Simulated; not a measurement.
# Calculated records

**Lattice dynamics of CsH (Pm-3m)**

It takes space group Pm-3m (No. 221, cubic). The conventional cell has a = 3.639 Å, b = 3.639 Å, c = 3.639 Å, α = 90.00°, β = 90.00°, γ = 90.00°. Cs has 8 H at 3.15 Å nearest. H has 8 Cs at 3.15 Å nearest. Farther neighbours are not listed.

```xyz
2
Lattice="3.6387 0.0000 0.0000 0.0000 3.6387 0.0000 0.0000 0.0000 3.6387" Properties=species:S:1:pos:R:3 pbc="T T T"
Cs    0.0000    0.0000    0.0000
H     1.8193    1.8193    1.8193
```

```
method                                                  : DFT LDA, scalar-relativistic, plane waves, PAW
program                                                 : unnamed code
settings of one run                                     : cutoff 420 eV, 8×8×8 k-mesh, 4×4×4 q-mesh, fixed occupations
cost                                                    : 5 runs, 87 s in all on 4 threads of Arm Neoverse V1, shared host (the runs of this entry)
notes                                                   : Spin-orbit coupling is left out, which can matter for the heavy elements here. With the macroscopic field of the longitudinal modes the top of the zone-centre spectrum lies at 709 cm⁻¹, against 416 cm⁻¹ without it. With the field response the log warns that the k mesh is coarse for the force constants too, so the frequencies may not be converged. These are harmonic frequencies at zero temperature: anharmonic shifts, linewidths and thermal expansion are left out.
space group after relaxation (within 0.01 Å)            : Pm-3m
volume per atom                                         : 24.1 Å³
gap on the k-mesh                                       : 2.42 eV
highest optical mode at the zone centre (no LO-TO term) : 416 cm⁻¹
top of the zone-centre spectrum with the field          : 709 cm⁻¹
lowest optical zone-centre mode                         : 416 cm⁻¹
mean high-frequency dielectric constant                 : 4.20
mean static dielectric constant                         : 12.2
largest Born charge (third of the trace)                : 1.16 e
lowest mode on the q mesh (acoustic modes at Γ apart)   : 26.1 cm⁻¹
highest frequency on the path or at a solved wavevector : 722 cm⁻¹
zero-point energy per atom                              : 54.8 meV
heat capacity at 300 K                                  : 19.9 J/(mol atoms K)
vibrational entropy at 300 K                            : 32.4 J/(mol atoms K)
Debye temperature (second moment)                       : 704 K
imaginary modes on the 4×4×4 q mesh                     : none
```

The structure is a minimum as far as tested: no mode is imaginary at the 10 irreducible wavevectors of the 4×4×4 mesh, and the softest away from the acoustic zeros lies at 26 cm⁻¹. Without the field, the optical modes at Γ form one degenerate level at 416 cm⁻¹.

[Logs are printed without paths, hosts, clocks, repeated set-up lines and the standing remarks that a program may print on its own settings, such as how far it seeks lower states.]

[Hosts, paths, dates, database ids (printed as entryN), source tags and the programs' standing remarks are cut or masked in the printed files.]
